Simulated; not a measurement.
# AlPO4 (P3_121): the host for defect calculations, part 2 of 4

Aim: the runs on the perfect crystal AlPO4 (P3_121) that a defect calculation needs first.

Plane-wave PAW DFT, PBEsol; relaxation of the host's cell and atoms (the session's first sound run).

So far: The structure; Host cell relaxation. The relaxed cell has a = 4.979, c = 11.022 Å (conventional setting).

### 3. Dielectric tensors of the host

The response to a uniform electric field gives the electronic dielectric tensor.

This step: plane-wave PAW DFPT, PBEsol; dielectric tensors, Born charges and zone-centre modes of the host.

File eps/input.yaml:

```yaml
crystal:
  lattice:
    - [4.9788424985, 2.91e-08, 0.0]
    - [-2.4894212745, 4.3118040706, 0.0]
    - [0.0, 0.0, 11.0221711905]
  atoms:
    - { symbol: Al, position: [0.4671717151, 0.0, 0.3333333333] }
    - { symbol: Al, position: [0.0, 0.4671717151, 0.6666666667] }
    - { symbol: Al, position: [0.5328282849, 0.5328282849, 0.0] }
    - { symbol: P, position: [0.4673205449, 0.0, 0.8333333333] }
    - { symbol: P, position: [0.0, 0.4673205449, 0.1666666667] }
    - { symbol: P, position: [0.5326794551, 0.5326794551, 0.5] }
    - { symbol: O, position: [0.257294618, 0.4144591709, 0.1162008236] }
    - { symbol: O, position: [0.5855408291, 0.8428354471, 0.4495341569] }
    - { symbol: O, position: [0.1571645529, 0.742705382, 0.7828674903] }
    - { symbol: O, position: [0.8428354471, 0.5855408291, 0.5504658431] }
    - { symbol: O, position: [0.742705382, 0.1571645529, 0.2171325097] }
    - { symbol: O, position: [0.4144591709, 0.257294618, 0.8837991764] }
    - { symbol: O, position: [0.4153640184, 0.2910646255, 0.3975138973] }
    - { symbol: O, position: [0.7089353745, 0.1242993929, 0.7308472306] }
    - { symbol: O, position: [0.8757006071, 0.5846359816, 0.064180564] }
    - { symbol: O, position: [0.1242993929, 0.7089353745, 0.2691527694] }
    - { symbol: O, position: [0.5846359816, 0.8757006071, 0.935819436] }
    - { symbol: O, position: [0.2910646255, 0.4153640184, 0.6024861027] }
basis:
  ecutwfc: 420
hamiltonian:
  xc: pbesol
kpoints:
  mp_grid: { grid: [6, 6, 3] }
scf:
  occupations: { method: fixed }
  max_iter: 100
phonons:
  method: dfpt
  dielectric: true
  rigid_motions: translations
```

On the command line:

```console
$ dft run input.yaml --threads 4 --pin off --max-ram 7536MiB --backend cpu --events-out ev --progress --plain --runs-dir out
```

Numbers of over 12 decimals in the logs are rounded to 6 here.

The program printed:

```text
[...]
Crystal: 18 atoms, lattice volume = 236.622 Å³
Basis set: ecut = 420 eV, 4627 PW (Γ), exchange–correlation on 72×72×150 points (8 copies of the dense FFT grid, shifted against one another)
Bands: 66, of which v1, the nominal top of the filled ones, is band 48 counted from 1 (47 counted from 0)
Symmetry: 6 space group operations
k-points: 56 of 108 (irreducible under 1 space group operation, time reversal used)
[...]
SCF iter   1: F=—  HF=-10541.509399 eV  |F-HF|=—  |Δ(HF+E_count)|=         —  Δρ=1.12e-2  dr2=2.24e-1  ethr=1.77e-3  ⟨swp⟩=5.6  Hψ=15632  notcnv=0  defer=886
[...]
SCF iter   9: F=-10541.447796 eV  HF=-10541.447796 eV  |F-HF|=1.04e-10  |Δ(HF+E_count)|=   4.72e-9  Δρ=1.90e-7  dr2=8.22e-11  ethr=1.00e-12  ⟨swp⟩=21.9  Hψ=35645  notcnv=0
SCF 1 converged in 9 iterations: F = -10541.447796 eV  dr2 = 8.22e-11
[...]
NSCF: frozen V_eff on 5 k-points
DFPT response loops at Γ: preconditioner auto → Resta (q_TF=auto, 2.347 Å⁻¹)  ε∞=3.3 (no band partly filled); β = 1.00, the filter's whole step (`scf.mixing.beta` (0.50) is not read by the response loops at its default; [...]
SCF converged after 9 iterations
Free energy (F): -10541.447796 eV
[...]
Internal energy: -10541.447796 eV  (E = F + TS)
E sigma→0 (E₀):  -10541.447796 eV
Fermi energy:    2.017399 eV
[...]
--- Band table (eV; the first three rows and the last of 56) ---
[...]
[... further k-points left out ...]
--- Phonons (Γ-DFPT): 12 representative perturbations + reference, on 56 of 108 k-points (Σ response iterations 48) ---
  k mesh reduced under 1 symmetry operation, with k and −k counted as one. Each operation leaves every solved perturbation unchanged. A smaller set is not considered because the run solves the response to a homogeneous field
  ASR residual: 1.287e-4 → 0.000e0 eV/Å²; symmetrization residual: 9.083e-5 eV/Å²
  ASR residual per site (eV/Å²): 1.29e-4 1.28e-4 1.28e-4 7.85e-5 7.72e-5 7.72e-5 8.74e-5 7.58e-5 6.38e-5 8.74e-5 7.58e-5 6.38e-5 9.64e-5 8.72e-5 8.99e-5 9.64e-5 8.72e-5 8.99e-5
  Γ frequencies (cm⁻¹): 0.00 0.00 0.00 45.26 101.70 101.70 114.30 114.30 140.32 152.29 152.29 156.58 184.51 184.51 210.22 257.57 291.66 291.66 318.36 353.13 353.13 394.22 394.22 410.89 424.33 435.47 435.47 437.55 443.07 443.07 470.39 539.79 539.79 632.12 [...]
  ε∞ (high-frequency dielectric tensor):
        2.414202    -0.000000    -0.000000
       -0.000000     2.414202     0.000000
       -0.000000     0.000000     2.446239
  ε⁰ (static dielectric tensor: ions relaxed, cell fixed):
        4.711619    -0.000000    -0.000000
       -0.000000     4.711619    -0.000000
       -0.000000    -0.000000     4.715307
  ε⁰ − ε∞ (ionic part):
        2.297417    -0.000000    -0.000000
       -0.000000     2.297417    -0.000000
       -0.000000    -0.000000     2.269067
  softest optical mode at Γ: 45.26 cm⁻¹; the repairs (sum rule, projections) moved no ω² at Γ by more than (9.28 cm⁻¹)²
  Born effective charges Z* (e; rows j = field, columns β = displacement):
    site 0:
         2.53710   -0.00000    0.00000
        -0.00000    3.21112   -0.31189
        -0.00000    0.27317    2.97623
    site 1:
         3.04262    0.29186    0.27011
         0.29186    2.70561    0.15595
        -0.23657   -0.13658    2.97623
    site 2:
         3.04262   -0.29186   -0.27011
        -0.29186    2.70561    0.15595
         0.23657   -0.13658    2.97623
    site 3:
         3.21926   -0.00000    0.00000
        -0.00000    3.77884   -0.29088
        -0.00000    0.25354    3.63821
    site 4:
         3.63894    0.24231    0.25191
         0.24231    3.35915    0.14544
        -0.21957   -0.12677    3.63821
    site 5:
         3.63894   -0.24231   -0.25191
        -0.24231    3.35915    0.14544
         0.21957   -0.12677    3.63821
    site 6:
        -2.30952    0.00126    0.74072
         0.03261   -0.98726    0.00899
         0.74261    0.07149   -1.54339
    site 7:
        -1.30315    0.54841   -0.37815
         0.57977   -1.99362    0.63698
        -0.43322    0.60737   -1.54339
    site 8:
        -1.33249   -0.59670   -0.36257
        -0.56534   -1.96428   -0.64598
        -0.30939   -0.67886   -1.54339
    site 9:
        -2.30952   -0.00126   -0.74072
        -0.03261   -0.98726    0.00899
        -0.74261    0.07149   -1.54339
    site 10:
        -1.30315   -0.54841    0.37815
[...]
site 11:
[...]
site 12:
[...]
site 13:
[...]
site 14:
[...]
site 15:
[...]
site 16:
[...]
site 17:
[...]
Z* charge neutrality: 6.477e-6 e pre-enforcement
  k-mesh period / interband length: 29.9 Å / 1.01 Å = 29.58 at k = (0.0000, 0.0000, 0.0000), direct gap 5.741 eV — 14 or more, which is no proof of convergence
  optical modes at Γ without the LO–TO term, one row a degenerate level:
      ω (cm⁻¹)  modes    IR ((D/Å)²/amu)
[...]
optical modes at Γ + LO–TO along q̂ = [1.0000, 0.0000, 0.0000]:
      ω (cm⁻¹)  modes    IR ((D/Å)²/amu)
[...]
optical modes at Γ + LO–TO along q̂ = [0.0000, 1.0000, 0.0000]:
      ω (cm⁻¹)  modes    IR ((D/Å)²/amu)
[...]
optical modes at Γ + LO–TO along q̂ = [0.0000, 0.0000, 1.0000]:
      ω (cm⁻¹)  modes    IR ((D/Å)²/amu)
[...]
690.97      1             5.9625
        696.32      1             0.5734
        707.17      1             0.0000
        728.14      2             0.4528
       1068.95      1             0.0080
       1072.87      2           106.7376
       1077.30      1             0.0000
       1081.45      2            30.8510
       1081.92      1             0.0000
       1101.60      2             9.9056
       1202.63      2             0.0842
       1217.20      1            93.4273
```

The job ended after 3.9 min (4 threads of Intel Xeon 6975P-C (Granite Rapids), shared host; peak memory 3.7 GiB; 15 min of CPU time).

The column dr2 measures how far the density is from self-consistency, as an energy; F and HF (Harris–Foulkes) agree once it is small.

Electronic dielectric tensor:

```
2.41 0.00 0.00
0.00 2.41 0.00
0.00 0.00 2.45
```

Static dielectric tensor:

```
4.71 0.00 0.00
0.00 4.71 0.00
0.00 0.00 4.72
```

The principal values of the electronic dielectric tensor are 2.41, 2.41 and 2.45. The static dielectric tensor is isotropic, 4.71.

### 4. Primitive cell on a dense mesh

A dense mesh gives the host's converged energy, against which the supercell's sampling is tested.

This step: plane-wave PAW DFT, PBEsol; single point of the host's primitive cell on a dense mesh.

dense/input.yaml, as its differences from eps/input.yaml of step 3:

```diff
@@ -26,2 +26,3 @@
   ecutwfc: 420
+  xc_grid: 2
 hamiltonian:
@@ -29,9 +30,5 @@
 kpoints:
-  mp_grid: { grid: [6, 6, 3] }
+  mp_grid: { grid: [7, 7, 3] }
 scf:
-  occupations: { method: fixed }
-  max_iter: 100
-phonons:
-  method: dfpt
-  dielectric: true
-  rigid_motions: translations
+  occupations: { method: fermi_dirac, width: 0.01 }
+  max_iter: 80
```

The program printed:

```text
[...]
Crystal: 18 atoms, lattice volume = 236.622 Å³
Basis set: ecut = 420 eV, 4627 PW (Γ), exchange–correlation on 72×72×150 points (8 copies of the dense FFT grid, shifted against one another)
Bands: 66, of which v1, the nominal top of the filled ones, is band 48 counted from 1 (47 counted from 0)
Symmetry: 6 space group operations
[...]
k-points: 20 of 147 (time reversal used)
[...]
SCF iter   1: F=—  HF=-10541.509012 eV  |F-HF|=—  |Δ(HF+E_count)|=         —  Δρ=1.12e-2  dr2=2.23e-1  ethr=1.77e-3  ⟨swp⟩=8.8  Hψ=7009  notcnv=0  defer=131
[...]
SCF iter   7: F=-10541.447579 eV  HF=-10541.447578 eV  |F-HF|=1.49e-7  |Δ(HF+E_count)|=   9.21e-7  Δρ=4.40e-6  dr2=5.50e-8  ethr=2.46e-10  ⟨swp⟩=2.0  Hψ=3462  notcnv=0
SCF 1 converged in 7 iterations: F = -10541.447579 eV  dr2 = 5.50e-8
[...]
SCF converged after 7 iterations
Free energy (F): -10541.447579 eV
[...]
Internal energy: -10541.447579 eV  (E = F + TS)
E sigma→0 (E₀):  -10541.447579 eV
Fermi energy:    4.856881 eV
[...]
```

The job ended after 2.9 s (4 threads; peak memory 0.85 GiB; 11 s of CPU time).

### 5. Self-consistent run

This step: plane-wave PAW DFT, PBEsol; single point of the defect-free supercell, a test of its k-points.

System of this step: AlPO4 (P3_121). The cell holds 72 atoms: 12 Al, 12 P and 48 O. Cell: a = 9.958 Å, b = 9.958 Å, c = 11.022 Å, α = 90.0°, β = 90.0°, γ = 120.0°.

File pristine.sampling/input.yaml:

```yaml
crystal:
  lattice:
    - [9.9576849971, 5.82e-08, 0.0]
    - [-4.9788425489, 8.6236081413, 0.0]
    - [0.0, 0.0, 11.0221711905]
  atoms:
    - { symbol: Al, position: [0.2335858576, 0.0, 0.3333333333] }
    - { symbol: Al, position: [0.0, 0.2335858576, 0.6666666667] }
    - { symbol: Al, position: [0.2664141424, 0.2664141424, 0.0] }
    - { symbol: P, position: [0.2336602724, 0.0, 0.8333333333] }
    - { symbol: P, position: [0.0, 0.2336602724, 0.1666666667] }
    - { symbol: P, position: [0.2663397276, 0.2663397276, 0.5] }
    - { symbol: O, position: [0.128647309, 0.2072295854, 0.1162008236] }
    - { symbol: O, position: [0.2927704146, 0.4214177236, 0.4495341569] }
    - { symbol: O, position: [0.0785822764, 0.371352691, 0.7828674903] }
    - { symbol: O, position: [0.4214177236, 0.2927704146, 0.5504658431] }
    - { symbol: O, position: [0.371352691, 0.0785822764, 0.2171325097] }
    - { symbol: O, position: [0.2072295854, 0.128647309, 0.8837991764] }
    - { symbol: O, position: [0.2076820092, 0.1455323128, 0.3975138973] }
    - { symbol: O, position: [0.3544676872, 0.0621496964, 0.7308472306] }
    - { symbol: O, position: [0.4378503036, 0.2923179908, 0.064180564] }
    - { symbol: O, position: [0.0621496964, 0.3544676872, 0.2691527694] }
    - { symbol: O, position: [0.2923179908, 0.4378503036, 0.935819436] }
    - { symbol: O, position: [0.1455323128, 0.2076820092, 0.6024861027] }
    - { symbol: Al, position: [0.2335858576, 0.5, 0.3333333333] }
    - { symbol: Al, position: [0.0, 0.7335858576, 0.6666666667] }
    - { symbol: Al, position: [0.2664141424, 0.7664141424, 0.0] }
    - { symbol: P, position: [0.2336602724, 0.5, 0.8333333333] }
    - { symbol: P, position: [0.0, 0.7336602724, 0.1666666667] }
    - { symbol: P, position: [0.2663397276, 0.7663397276, 0.5] }
    - { symbol: O, position: [0.128647309, 0.7072295854, 0.1162008236] }
    - { symbol: O, position: [0.2927704146, 0.9214177236, 0.4495341569] }
    - { symbol: O, position: [0.0785822764, 0.871352691, 0.7828674903] }
    - { symbol: O, position: [0.4214177236, 0.7927704146, 0.5504658431] }
    - { symbol: O, position: [0.371352691, 0.5785822764, 0.2171325097] }
    - { symbol: O, position: [0.2072295854, 0.628647309, 0.8837991764] }
    - { symbol: O, position: [0.2076820092, 0.6455323128, 0.3975138973] }
    - { symbol: O, position: [0.3544676872, 0.5621496964, 0.7308472306] }
    - { symbol: O, position: [0.4378503036, 0.7923179908, 0.064180564] }
    - { symbol: O, position: [0.0621496964, 0.8544676872, 0.2691527694] }
    - { symbol: O, position: [0.2923179908, 0.9378503036, 0.935819436] }
    - { symbol: O, position: [0.1455323128, 0.7076820092, 0.6024861027] }
    - { symbol: Al, position: [0.7335858576, 0.0, 0.3333333333] }
    - { symbol: Al, position: [0.5, 0.2335858576, 0.6666666667] }
    - { symbol: Al, position: [0.7664141424, 0.2664141424, 0.0] }
    - { symbol: P, position: [0.7336602724, 0.0, 0.8333333333] }
    - { symbol: P, position: [0.5, 0.2336602724, 0.1666666667] }
    - { symbol: P, position: [0.7663397276, 0.2663397276, 0.5] }
    - { symbol: O, position: [0.628647309, 0.2072295854, 0.1162008236] }
    - { symbol: O, position: [0.7927704146, 0.4214177236, 0.4495341569] }
    - { symbol: O, position: [0.5785822764, 0.371352691, 0.7828674903] }
    - { symbol: O, position: [0.9214177236, 0.2927704146, 0.5504658431] }
    - { symbol: O, position: [0.871352691, 0.0785822764, 0.2171325097] }
    - { symbol: O, position: [0.7072295854, 0.128647309, 0.8837991764] }
    - { symbol: O, position: [0.7076820092, 0.1455323128, 0.3975138973] }
    - { symbol: O, position: [0.8544676872, 0.0621496964, 0.7308472306] }
    - { symbol: O, position: [0.9378503036, 0.2923179908, 0.064180564] }
    - { symbol: O, position: [0.5621496964, 0.3544676872, 0.2691527694] }
    - { symbol: O, position: [0.7923179908, 0.4378503036, 0.935819436] }
    - { symbol: O, position: [0.6455323128, 0.2076820092, 0.6024861027] }
    - { symbol: Al, position: [0.7335858576, 0.5, 0.3333333333] }
    - { symbol: Al, position: [0.5, 0.7335858576, 0.6666666667] }
    - { symbol: Al, position: [0.7664141424, 0.7664141424, 0.0] }
    - { symbol: P, position: [0.7336602724, 0.5, 0.8333333333] }
    - { symbol: P, position: [0.5, 0.7336602724, 0.1666666667] }
    - { symbol: P, position: [0.7663397276, 0.7663397276, 0.5] }
    - { symbol: O, position: [0.628647309, 0.7072295854, 0.1162008236] }
    - { symbol: O, position: [0.7927704146, 0.9214177236, 0.4495341569] }
    - { symbol: O, position: [0.5785822764, 0.871352691, 0.7828674903] }
    - { symbol: O, position: [0.9214177236, 0.7927704146, 0.5504658431] }
    - { symbol: O, position: [0.871352691, 0.5785822764, 0.2171325097] }
    - { symbol: O, position: [0.7072295854, 0.628647309, 0.8837991764] }
    - { symbol: O, position: [0.7076820092, 0.6455323128, 0.3975138973] }
    - { symbol: O, position: [0.8544676872, 0.5621496964, 0.7308472306] }
    - { symbol: O, position: [0.9378503036, 0.7923179908, 0.064180564] }
    - { symbol: O, position: [0.5621496964, 0.8544676872, 0.2691527694] }
    - { symbol: O, position: [0.7923179908, 0.9378503036, 0.935819436] }
    - { symbol: O, position: [0.6455323128, 0.7076820092, 0.6024861027] }
basis:
  ecutwfc: 420
  xc_grid: 2
hamiltonian:
  xc: pbesol
kpoints:
  mp_grid: { grid: [1, 1, 1], shift: [0.25, 0.25, 0.25] }
scf:
  occupations: { method: fermi_dirac, width: 0.01 }
  max_iter: 80
```

The program printed:

```text
[...]
Crystal: 72 atoms, lattice volume = 946.487 Å³
Basis set: ecut = 420 eV, 18493 PW (Γ), exchange–correlation on 144×144×150 points (8 copies of the dense FFT grid, shifted against one another)
Bands: 264, of which v1, the nominal top of the filled ones, is band 192 counted from 1 (191 counted from 0)
Symmetry: 4 space group operations
k-points: 1
[...]
SCF iter   1: F=—  HF=-42166.060979 eV  |F-HF|=—  |Δ(HF+E_count)|=         —  Δρ=1.11e-2  dr2=8.78e-1  ethr=1.77e-3  ⟨swp⟩=7.0  Hψ=1348  notcnv=0  defer=44
[...]
SCF iter   7: F=-42165.813487 eV  HF=-42165.813487 eV  |F-HF|=5.23e-7  |Δ(HF+E_count)|=   4.93e-7  Δρ=5.19e-6  dr2=2.29e-7  ethr=2.46e-10  ⟨swp⟩=2.0  Hψ=771  notcnv=0
SCF 1 converged in 7 iterations: F = -42165.813487 eV  dr2 = 2.29e-7
[...]
SCF converged after 7 iterations
Free energy (F): -42165.813487 eV
[...]
Internal energy: -42165.813487 eV  (E = F + TS)
E sigma→0 (E₀):  -42165.813487 eV
Fermi energy:    5.221971 eV
[...]
```

Elapsed: 4.1 s, on 4 threads; peak memory 1.6 GiB; 15 s of CPU time.

Numbers from this step:

| Quantity | Value |
| --- | --- |
| energy over dense mesh | -3.22e-4 eV/atom |

(Continued in part 3 of 4.)

[Logs are printed without paths, hosts, clocks, repeated set-up lines and the standing remarks that a program may print on its own settings, such as how far it seeks lower states.]

[Hosts, paths, dates, database ids (printed as entryN), source tags and the programs' standing remarks are cut or masked in the printed files.]

[Runs of the host that timed out are not shown.]

[For some hosts the program warned that the k-mesh of the response run may be too coarse for force constants and the static dielectric constant; such warnings are not always shown.]
